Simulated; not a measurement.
# TlC6OF5: valence-band photoemission, part 3 of 3

What would valence photoemission of TlC6OF5 look like, and what sets its shape? Spin–orbit coupling is left out of the bands throughout.

DFT, PBE, plane-wave PAW, default files, scalar-relativistic (the session's first sound run).

So far, gap on the k-mesh (eV): step 2 (the base run, PBE) 2.47; step 3 (with r²SCAN, r2SCAN) 2.82; step 4 (with LDA) 2.23.

### Step 5. A coarser DOS mesh (continued)

Maxima picked by a test of local sharpness, so broad peaks and shoulders can be missing; peaks within 0.45 eV of a curve's cut are left out. Valence peaks, by row:

```
photon energy (eV)  binding energy (eV)  height (% of the maximum within 13 eV)  main shell  its share (%)
              21.2                  7.8                                   80.04        C 2p          51.65
              21.2                 5.95                                   86.38        F 2p           63.9
              21.2                 4.55                                     100        F 2p          52.14
              21.2                  2.7                                   44.86        C 2p          50.76
              21.2                  1.8                                   39.28        O 2p          59.75
              21.2               0.9997                                   79.46        C 2p          57.03
              21.2               0.1997                                    68.8        C 2p          64.03
               150                26.25                                   52.01        F 2s          90.71
               150                 20.2                                   13.23        O 2s          58.91
               150                 17.1                                   10.71        C 2s          48.16
               150                13.85                                   22.89        C 2s           41.4
               150                11.05                                   37.61        F 2p           47.7
               150                 9.75                                    69.1        F 2p          43.34
               150                  7.9                                   69.41        F 2p          81.59
               150                 5.85                                   96.72        F 2p          87.68
               150                  5.2                                     100        F 2p          91.03
               150                 2.75                                   26.79        F 2p          65.37
               150                  1.8                                   21.78        O 2p          61.31
               150               0.9997                                   33.55        F 2p          42.36
               150               0.1497                                   24.83        O 2p          41.95
              1487                26.25                                   18.79        F 2s          96.57
              1487                 13.8                                   5.506       Tl 5d          31.73
              1487                 9.95                                     100       Tl 5d          97.43
              5950                26.25                                   9.833        F 2s          96.63
              5950                 9.95                                     100       Tl 5d           98.9
              5950                 3.15                                   4.928       Tl 6s          79.71
```

Spectra as before, but with a recipe of its own (widths, and in some runs the light), which changes peak heights and what is resolved: Gaussian 0.1 eV, Lorentzian 0.2 eV plus 0.08 times the binding energy, linear light, analyser at 30°, Fermi edge at 77 K; some photon energies differ too.

### Step 6. Other settings

This step: DFT, PBE, plane-wave PAW, default files, scalar-relativistic; changed: scf.occupations.width = 0.2.

Other settings are tried.

File input.yaml:

```yaml
crystal:
  lattice:
    - [4.1823, 0.0, 0.0]
    - [-0.1356460491, 9.2078009095, 0.0]
    - [-1.9996716648, -2.8772402461, 9.0561951149]
  atoms:
    - { symbol: Tl, position: [0.81076, 0.64578, 0.67223] }
    - { symbol: Tl, position: [0.18924, 0.35422, 0.32777] }
    - { symbol: F, position: [0.8204, 0.9785, 0.1061] }
    - { symbol: F, position: [0.1796, 0.0215, 0.8939] }
    - { symbol: F, position: [0.351, 0.7422, 0.9856] }
    - { symbol: F, position: [0.649, 0.2578, 0.0144] }
    - { symbol: F, position: [0.1928, 0.787, 0.5008] }
    - { symbol: F, position: [0.8072, 0.213, 0.4992] }
[... 14 atom lines left out ...]
    - { symbol: C, position: [0.004, 0.8812, 0.3047] }
    - { symbol: C, position: [0.996, 0.1188, 0.6953] }
    - { symbol: C, position: [0.7395, 0.6507, 0.3177] }
    - { symbol: C, position: [0.2605, 0.3493, 0.6823] }
kpoints:
  mp_grid: { grid: [6, 4, 4] }
scf:
  occupations: { method: fermi_dirac, width: 0.2 }
  n_extra_bands: 40
hamiltonian:
  xc: pbe
  pseudopotentials: { kind: paw }
output:
  forces: true
  stress: true
  dos:
    projected:
      site_lists:
        Tl: [0, 1]
        F: [2, 3, 4, 5, 6, 7, 8, 9, 10, 11]
        O: [12, 13]
        C: [14, 15, 16, 17, 18, 19, 20, 21, 22, 23, 24, 25]
    de: 0.05
    e_range: [-30, 12]
    nscf_kmesh: { grid: [10, 4, 4] }
```

On the command line:

```
dft run input.yaml --threads 4 --pin off --max-ram 8192MiB --backend cpu --events-out ev --progress --plain --runs-dir out
```

It took 78 s on 4 threads of AMD EPYC 7B13 (Zen 3), shared host; peak memory 2.2 GiB; 5.1 min of CPU time.

Residual by cycle:

cycle, log10 residual and a bar from the least value:
```
        1       -0.9 ##############################
        2       -1.7 ###########################
        3       -2.2 ########################
        4       -3.1 ####################
        5       -4.1 ################
        6       -4.7 ##############
        7       -6.1 ########
        8       -6.8 #####
        9       -7.9
```

The setting was moved on purpose (scf.occupations.width = 0.2), yet the run converged, and its energy lies within 1 meV an atom of the base run's, at the same geometry.

Side by side:

```
                    quantity   this run  sound run  difference
            free energy (eV)  -35106.29  -35106.29     -5.2e-4
energy at zero smearing (eV)  -35106.29  -35106.29     0.00169
           Fermi energy (eV)     5.0876     4.8659       0.222
              pressure (GPa)     5.5891     5.5880     0.00106
      gap on the k-mesh (eV)     2.4696     2.4694      2.6e-4
```

### Step 7. What came out

| Property | Result |
| --- | --- |
| least gap on the mesh and the path | 2.47 eV |
| strongest listed peak within 13 eV of the zero, at 1486.7 eV | 9.9 eV binding, mostly Tl 5d |
| strongest listed peak within 13 eV of the zero, at 21.2 eV | 4.6 eV binding, led by F 2p |
| Tl 5d centre of the filled part | -9.91 eV (10.0 states an atom) |
| PBE (1.8 min on 4 threads) | gap 2.47 eV, highest Al Kα peak within 13 eV at 9.9 eV (Tl 5d) |
| r²SCAN (3 min on 4 threads) | gap 2.82 eV, highest Al Kα peak within 13 eV at 10.3 eV (Tl 5d) |
| LDA (1.8 min on 4 threads) | gap 2.23 eV, highest Al Kα peak within 13 eV at 9.9 eV (Tl 5d) |
| coarse-dos (36 s on 4 threads) | gap 2.47 eV on a coarse mesh, an upper bound, highest Al Kα peak within 13 eV at 9.9 eV (Tl 5d) |

In words: TlC6OF5 is an insulator or semiconductor at the base level (gap 2.47 eV), and its valence spectrum changes with photon energy as the shells' cross sections do. At 1486.7 eV the valence spectrum has its highest listed peak within 13 eV at 9.9 eV (Tl 5d). The shell named is the one with most of the intensity, cross sections included, not always the one with most states there. With r²SCAN, the gap on the path moves from 2.47 to 2.82 eV. With LDA, the gap on the path moves from 2.47 to 2.23 eV. With coarser mesh for the DOS, the gap stays within 0.02 eV. At 21.2 eV the area is led by C 2p (43 %), at 8047.8 eV by Tl 5d (71 %), a shell that the model's window at 21.2 eV leaves out. These are Kohn–Sham levels; self-energy shifts and satellites are missing. Semilocal functionals underbind filled localised shells, so the Tl 5d peak should lie deeper in a measurement, and spin–orbit coupling splits d and f lines of heavy atoms. Each run has its own recipe for the spectra (widths, photon energies, in some runs the light), so peak heights and places can differ between runs for that reason too. Semilocal Kohn–Sham gaps are too small as a rule. Spin–orbit coupling is left out, which matters for the heavy atoms here.

[Logs are printed without paths, hosts, clocks, repeated set-up lines and the standing remarks that a program may print on its own settings, such as how far it seeks lower states.]

[Hosts, paths, dates, database ids (printed as entryN), source tags and the programs' standing remarks are cut or masked in the printed files.]

[Maps of the electrostatic potential energy from the program leave out the sawtooth potential of an applied field or a dipole correction, so their vacuum need not be flat; work functions include it.]

[Peak lists hold at most the 14 tallest peaks of each spectrum; further lines can be left out.]
